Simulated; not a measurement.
# V_Be (site 2) (0) in a 72-atom cell of BeH2 (Ibam), part 2 of 2

Wanted: the geometry of V_Be (site 2) at charge 0 in BeH2 (Ibam), and the states that it brings. We take a cell of 72 host atoms with 1 Be taken out.

Plane-wave PAW DFT, PBEsol; relaxation and single points of a defect supercell.

So far: The structure; Relaxation, PBEsol.

**2. Relaxation, PBEsol (continued)**

Level of this step: plane-wave PAW DFT, PBEsol; relaxation of all atoms of a defect supercell.

Relaxation path (22 of 30):

| step | energy less that of the first step (eV) | largest force component (eV/Å) |
| --- | --- | --- |
| 1 | 0.0000 | 1.3329 |
| 2 | -0.9077 | 0.6469 |
| 4 | -2.0729 | 0.7996 |
| 5 | -2.5979 | 1.2850 |
| 7 | -3.7208 | 1.1218 |
| 8 | -4.3357 | 0.8611 |
| 9 | -4.6446 | 0.8672 |
| 11 | -5.2566 | 0.6087 |
| 12 | -5.4293 | 0.3034 |
| 13 | -5.5145 | 0.1622 |
| 15 | -5.5944 | 0.7093 |
| 16 | -5.6336 | 0.6717 |
| 18 | -5.7072 | 0.2198 |
| 19 | -5.7191 | 0.0570 |
| 20 | -5.7219 | 0.2064 |
| 22 | -5.7193 | 0.1470 |
| 23 | -5.7299 | 0.0396 |
| 24 | -5.7318 | 0.1216 |
| 26 | -5.7345 | 0.0351 |
| 27 | -5.7359 | 0.0476 |
| 29 | -5.7360 | 0.0413 |
| 30 | -5.7366 | 0.0038 |

Relaxation steps 22, 29 were tried and not accepted.

The atoms that moved most (Å, from the sites as typed, ahead of the random displacement, the mean shift of all atoms taken out):

| atom | dx | dy | dz | length |
| --- | --- | --- | --- | --- |
| H32 | 0.178 | 1.728 | -1.374 | 2.215 |
| H27 | -0.948 | -0.384 | 0.714 | 1.248 |
| H64 | 0.947 | 0.277 | 0.720 | 1.222 |
| H57 | 0.176 | 0.162 | -0.622 | 0.666 |
| H31 | -0.162 | 0.142 | 0.601 | 0.638 |
| Be20 | 0.288 | -0.089 | -0.448 | 0.540 |
| Be19 | -0.278 | -0.094 | 0.431 | 0.521 |
| H29 | -0.199 | -0.259 | -0.176 | 0.371 |

The largest force component ends at 0.0038 eV/Å, within the tolerance of 0.02 eV/Å. The energy fell by 5.74 eV, counted from the randomly displaced start.

Neighbours of the ideal centre at the end:

| atom | distance (Å) |
| --- | --- |
| H64 | 1.058 |
| H27 | 1.171 |
| H36 | 1.373 |
| H32 | 1.386 |
| Be20 | 2.135 |
| Be19 | 2.144 |
| Be12 | 2.518 |
| Be9 | 2.528 |

**3. Single point on the relaxed structure**

Defect states can disperse in a cell of this size, so the energy is taken again at a 2×2×2 shifted mesh, on the relaxed structure. This run also reports how far each state near the gap is spread.

The sampling is now a 2×2×2 shifted mesh.

Input file q0.point/input.yaml:

```yaml
crystal:
  checkpoint: "../q0.relax.run"
  host: checkpoint
basis:
  ecutwfc: 420
  xc_grid: 2
hamiltonian:
  xc: pbesol
kpoints:
  mp_grid: { grid: [2, 2, 2], shift: [0.5, 0.5, 0.5] }
scf:
  occupations: { method: fermi_dirac, width: 0.01 }
  max_iter: 100
output:
  forces: true
  eigenvalues: true
  charged_corrections:
    epsilon: [3.63, 3.74, 3.59]
    static_epsilon: [4.37, 5.16, 5.26]
    defect_position: [0.125, 0.625, 0.875]
  eigenstates: { localisation: true }
  populations: true
  band_densities: [{ bands: [v1, v1] }, { bands: [c1, c1] }]
  write_density: true
  write_potential: true
  volumetric_format: npy
checkpoint:
  read: "../q0.relax.run"
  write: "../q0.point.run"
  compress: false
  write_wavefunctions: false
  write_every: 100000
```

Started as:

```console
dft run input.yaml --threads 4 --pin off --max-ram 7536MiB --backend cpu --events-out ev --progress --plain --runs-dir out
```

Numbers of over 12 decimals in the logs are rounded to 6 here.

Log:

```text
[...]
crystal.checkpoint: the structure is that of <dir>, a `relax` run, at its step 30: its result, under pbesol at a charge of 0 e; 71 atoms read, 0 with a starting moment; crystal.structure_sha256 for this input is
[...]
Crystal: 71 atoms, lattice volume = 527.207 Å³
Basis set: ecut = 420 eV, 10305 PW (Γ), exchange–correlation on 160×120×144 points (8 copies of the dense FFT grid, shifted against one another)
Bands: 118, of which v1, the nominal top of the filled ones, is band 47 counted from 1 (46 counted from 0)
Symmetry: 1 space group operations
[...]
k-points: 4 of 8 (time reversal used)
[...]
iter 1 solved again at ethr=1.51e-6 eV; its pass at ethr=3.10e-3 eV (dr2=1.42e-3 eV) is discarded
[...]
SCF iter   5: F=-2829.696024 eV  HF=-2829.696024 eV  |F-HF|=1.03e-8  |Δ(HF+E_count)|=   2.41e-7  Δρ=1.24e-6  dr2=1.18e-8  ethr=1.06e-10  ⟨swp⟩=11.0  Hψ=2660  notcnv=0
SCF 1 converged in 5 iterations: F = -2829.696024 eV  dr2 = 1.18e-8
[...]
SCF converged after 5 iterations
Free energy (F): -2829.696024 eV
[...]
Internal energy: -2829.696024 eV  (E = F + TS)
E sigma→0 (E₀):  -2829.696024 eV
Fermi energy:    1.573975 eV
[...]
--- Forces (eV/Å), atoms counted from 1 ---
  atom   1  Be    -0.00647136     0.01606556     0.01285890
  atom   2  Be    -0.01064836    -0.01534282     0.01599689
  [... 6 atoms left out ...]
  atom   9  Be    -0.01146650     0.01893979     0.00083377
  [... 2 atoms left out ...]
  atom  12  Be    -0.02212564     0.04756215    -0.00614880
  [... 6 atoms left out ...]
  atom  19  Be     0.01710944    -0.03045042    -0.01458818
  atom  20  Be    -0.00818240     0.02255637     0.04479962
  [... 6 atoms left out ...]
  atom  27  H     -0.00334907    -0.00887712     0.00404516
  [... 3 atoms left out ...]
  atom  31  H     -0.01525307     0.00846227    -0.02851192
  atom  32  H     -0.02896647    -0.01842058     0.01457309
  [... 3 atoms left out ...]
  atom  36  H      0.03658616    -0.00572228    -0.01135189
  [... 20 atoms left out ...]
  atom  57  H      0.00445981    -0.02461279     0.01831621
  [... 6 atoms left out ...]
  atom  64  H      0.00415461    -0.00936076    -0.00120198
  [... 7 atoms left out ...]
  max |Σ_I F_I| component: 1.13e-5 eV/Å
--- Band table (eV) ---
[...]
[... further k-points left out ...]
--- Löwdin populations: 71 sites ---
  site symbol       q [e]
     0     Be      0.5832
     1     Be      0.5665
  [... 6 atoms left out ...]
     8     Be      0.5743
  [... 2 atoms left out ...]
    11     Be      0.5731
  [... 6 atoms left out ...]
    18     Be      0.5527
    19     Be      0.5515
  [... 6 atoms left out ...]
    26      H      1.6289
  [... 3 atoms left out ...]
    30      H      1.5959
    31      H      1.3375
  [... 3 atoms left out ...]
    35      H      1.3483
  [... 20 atoms left out ...]
    56      H      1.5975
  [... 6 atoms left out ...]
    63      H      0.8884
  [... 7 atoms left out ...]
  spilling = 0.061635 (of n_electrons = 94.000000)
--- Band densities, each state counted as filled ---
  window                                       electrons  max residual (eV)  cut levels
  bands: [v1, v1]                               2.000000             1.1e-9           0
  bands: [c1, c1]                               2.000000             3.1e-4           0
```

Run time: 15 s. Hardware: 4 threads of Arm Neoverse V1, shared host; peak memory 1.5 GiB; 57 s of CPU time.

The column dr2 measures how far the density is from self-consistency, as an energy; F and HF (Harris–Foulkes) agree once it is small.

Under PBEsol at a 2×2×2 shifted mesh the largest force component on this structure is 0.09 eV/Å.

From eigenstates.tsv, first k-point; energies on the run's zero. The participation number counts the atoms that a state is spread over, of 71; bands count from 0.

| spin | band | energy (eV) | occupation | participation | largest share on | share |
| --- | --- | --- | --- | --- | --- | --- |
| both | 41 | -1.708 | 2.00 | 41.9 | H28 | 0.05 |
| both | 42 | -1.663 | 2.00 | 42.8 | H45 | 0.05 |
| both | 43 | -1.590 | 2.00 | 40.0 | H31 | 0.06 |
| both | 44 | -1.415 | 2.00 | 47.1 | H70 | 0.04 |
| both | 45 | -1.169 | 2.00 | 50.8 | H48 | 0.05 |
| both | 46 | -0.961 | 2.00 | 6.6 | H36 | 0.27 |
| both | 47 | 4.128 | 0.00 | 52.8 | Be19 | 0.05 |
| both | 48 | 4.253 | 0.00 | 53.7 | Be20 | 0.04 |
| both | 49 | 4.426 | 0.00 | 59.8 | Be12 | 0.03 |
| both | 50 | 4.706 | 0.00 | 63.4 | H51 | 0.03 |
| both | 51 | 4.805 | 0.00 | 59.1 | Be4 | 0.03 |

Under PBEsol at the first k-point of a 2×2×2 shifted mesh, the highest filled state is spread over 7 of 71 atoms, and the lowest empty one, 5.09 eV above it, is spread over 53 of 71 atoms.

Valence electrons by atom (Löwdin), nearest atoms first, with the excess over far atoms of the same element, which can also hold differences between inequivalent host sites (the log counts sites from 0):

| atom | distance from the centre (Å) | electrons | excess |
| --- | --- | --- | --- |
| H64 | 1.06 | 0.888 | -0.696 |
| H27 | 1.17 | 1.629 | 0.044 |
| H36 | 1.37 | 1.348 | -0.236 |
| H32 | 1.39 | 1.337 | -0.247 |
| Be20 | 2.13 | 0.552 | -0.025 |
| Be19 | 2.14 | 0.553 | -0.023 |
| Be12 | 2.52 | 0.573 | -0.003 |
| Be9 | 2.53 | 0.574 | -0.002 |

Smooth density of the highest filled band in the bc plane at fractional x = 0.125, through the centre, with atoms of Be and H within 0.45 Å of it.

Ten steps, logarithmic in the rise over the least value, from '0' (0.00 Å⁻³) to '9' (0.60 Å⁻³), each cell a mean:
```
000012102466541589864200
000001001355541367754200
000000000234431034442100
000000000012220001221000
000000000000110000000000
000000000000000000000000
000000000000000000000000
000000000000000000000000
000000000000000000000000
000000000000000000010000
000000000000000000111000
000000000000000000011000
000000000000000000000000
000000000000000000000000
000000000000000000000000
110000000000000000000011
321000000001110000000012
321000000001210000000012
110000000000000000000001
000001111000000000001100
000001222000000011001110
000001233111001233210000
000011232243201466541000
000012211455421589863100
```
Columns run along b (8.5 Å), rows up along c (9.6 Å). Atoms in or near the plane, at fractional coordinates: Be at (0.63, 0.37), Be at (0.35, 0.03), Be at (0.90, 0.23), Be at (0.79, 0.67), H at (0.99, 0.26), H at (0.69, 0.81), H at (0.71, 0.98), H at (0.77, 0.49), H at (0.51, 0.25), H at (0.56, 0.93), H at (0.25, 0.99).

Smooth density of the lowest empty band in the bc plane at fractional x = 0.125, through the centre, with atoms of Be and H within 0.45 Å of it.

Values in units of 1e-2 Å⁻³, 13 rows by 16 columns, each cell a mean:
```
0.1 0.2 0.2 0.2 0.3 0.4 0.5 0.4 0.3 0.5 0.4 0.3 0.3 0.3 0.2 0.1
0.3 0.3 0.3 0.2 0.1 0.2 0.4 0.5 0.4 0.2 0.1 0.3 0.6 0.5 0.3 0.2
0.2 0.2 0.2 0.2 0.3 0.4 0.6 0.7 0.4 0.1 0.7 2.3 2.9 1.9 0.9 0.4
0.1 0.1 0.1 0.1 0.3 0.5 0.7 0.4 0.1 0.1 1.4 4.0 3.7 1.5 0.7 0.3
0.3 0.2 0.1 0.1 0.2 0.3 0.3 0.1 0.1 0.3 0.9 1.7 1.2 1.4 0.9 0.5
0.6 0.3 0.2 0.1 0.1 0.3 0.4 0.1 0.1 0.2 0.3 0.4 0.4 0.9 1.1 0.9
0.4 0.3 0.1 0.0 0.1 0.3 0.6 0.5 0.3 0.2 0.2 0.2 0.2 0.4 0.5 0.5
0.1 0.1 0.1 0.1 0.1 0.1 0.3 0.5 0.5 0.4 0.2 0.3 0.2 0.1 0.1 0.1
0.1 0.1 0.1 0.1 0.1 0.1 0.1 0.1 0.2 0.2 0.2 0.3 0.2 0.1 0.1 0.1
0.4 0.1 0.1 0.1 0.2 0.2 0.2 0.2 0.3 0.2 0.2 0.2 0.2 0.2 0.2 0.4
0.2 0.1 0.1 0.1 0.2 0.3 0.3 0.3 0.3 0.2 0.1 0.1 0.2 0.4 0.2 0.3
0.1 0.1 0.1 0.3 0.5 0.5 0.2 0.1 0.2 0.2 0.1 0.1 0.2 0.3 0.3 0.2
0.1 0.1 0.1 0.3 0.7 0.5 0.3 0.3 0.3 0.5 0.4 0.5 0.4 0.4 0.3 0.1
```
Columns run along b (8.5 Å), rows up along c (9.6 Å). Atoms in or near the plane, at fractional coordinates: Be at (0.63, 0.37), Be at (0.35, 0.03), Be at (0.90, 0.23), Be at (0.79, 0.67), H at (0.99, 0.26), H at (0.69, 0.81), H at (0.71, 0.98), H at (0.77, 0.49), H at (0.51, 0.25), H at (0.56, 0.93), H at (0.25, 0.99).

Valence density in the bc plane at fractional x = 0.125, through the centre, with atoms of Be and H within 0.45 Å of it. It is the smooth field of the valence electrons, not physical close to the nuclei.

Ten steps, logarithmic in the rise over the least value, from '0' (0.0 e/Å³) to '9' (1.4 e/Å³), each cell a mean:
```
321469976566667799864444
431357765455656677654345
431124443233443444432234
221001111112234443222222
222110012222245665433332
222321124554346776555554
323332235665445676656665
322332245665433455545665
211122345665321234555554
211112456654421124676543
222112467765443224677532
233212457765555434576531
122211345555566543454320
111112233344566554332210
321123333234555455543223
653123443346665456654456
875213444457887556665567
875312334468997545666568
764201233456886434555456
542001344445554212455555
320002455554321112345555
310023455554322233444554
210245664455444566544443
211368876566666789754433
```
Columns run along b (8.5 Å), rows up along c (9.6 Å). Atoms in or near the plane, at fractional coordinates: Be at (0.63, 0.37), Be at (0.35, 0.03), Be at (0.90, 0.23), Be at (0.79, 0.67), H at (0.99, 0.26), H at (0.69, 0.81), H at (0.71, 0.98), H at (0.77, 0.49), H at (0.51, 0.25), H at (0.56, 0.93), H at (0.25, 0.99).

**4. Results**

* charge: 0
* total moment: none, the run has no spin polarisation
* energy gained in the first finished relaxation of this state as set up: 5.74 eV, from the randomly displaced start
* largest displacement from the ideal sites: 2.22 Å
* atoms nearest to the centre: H 1.06, H 1.17, H 1.37, H 1.39, Be 2.13, Be 2.14 Å
* highest filled state at the first k-point: spread over 7 of 71 atoms
* lowest empty state at the first k-point: 5.09 eV above it, spread over 53 of 71 atoms

What this shows: At charge 0 the cell relaxes by 5.74 eV from its start (a figure that depends in part on that start) in its first finished relaxation; after the last one (PBEsol) atoms stand up to 2.22 Å from the ideal sites; at the first k-point the highest filled state is spread over 7 of 71 atoms and the lowest empty one lies 5.09 eV above it. The energy fell by 5.737 eV from the randomly displaced start; against the sites as typed, H32 ends farthest off, by 2.22 Å, once the mean shift is taken out. What this leaves open: the images are only 8.0 Å apart; PBEsol makes the gap too small and tends to spread out bound carriers.

[Logs are printed without paths, hosts, clocks, repeated set-up lines and the standing remarks that a program may print on its own settings, such as how far it seeks lower states.]

[Hosts, paths, dates, database ids (printed as entryN), source tags and the programs' standing remarks are cut or masked in the printed files.]

[A defect's name tells the site on which it was built; relaxed atoms can leave that site.]

[For some hosts the program warned that the k-mesh of the response run may be too coarse for force constants and the static dielectric constant; such warnings are not shown here.]
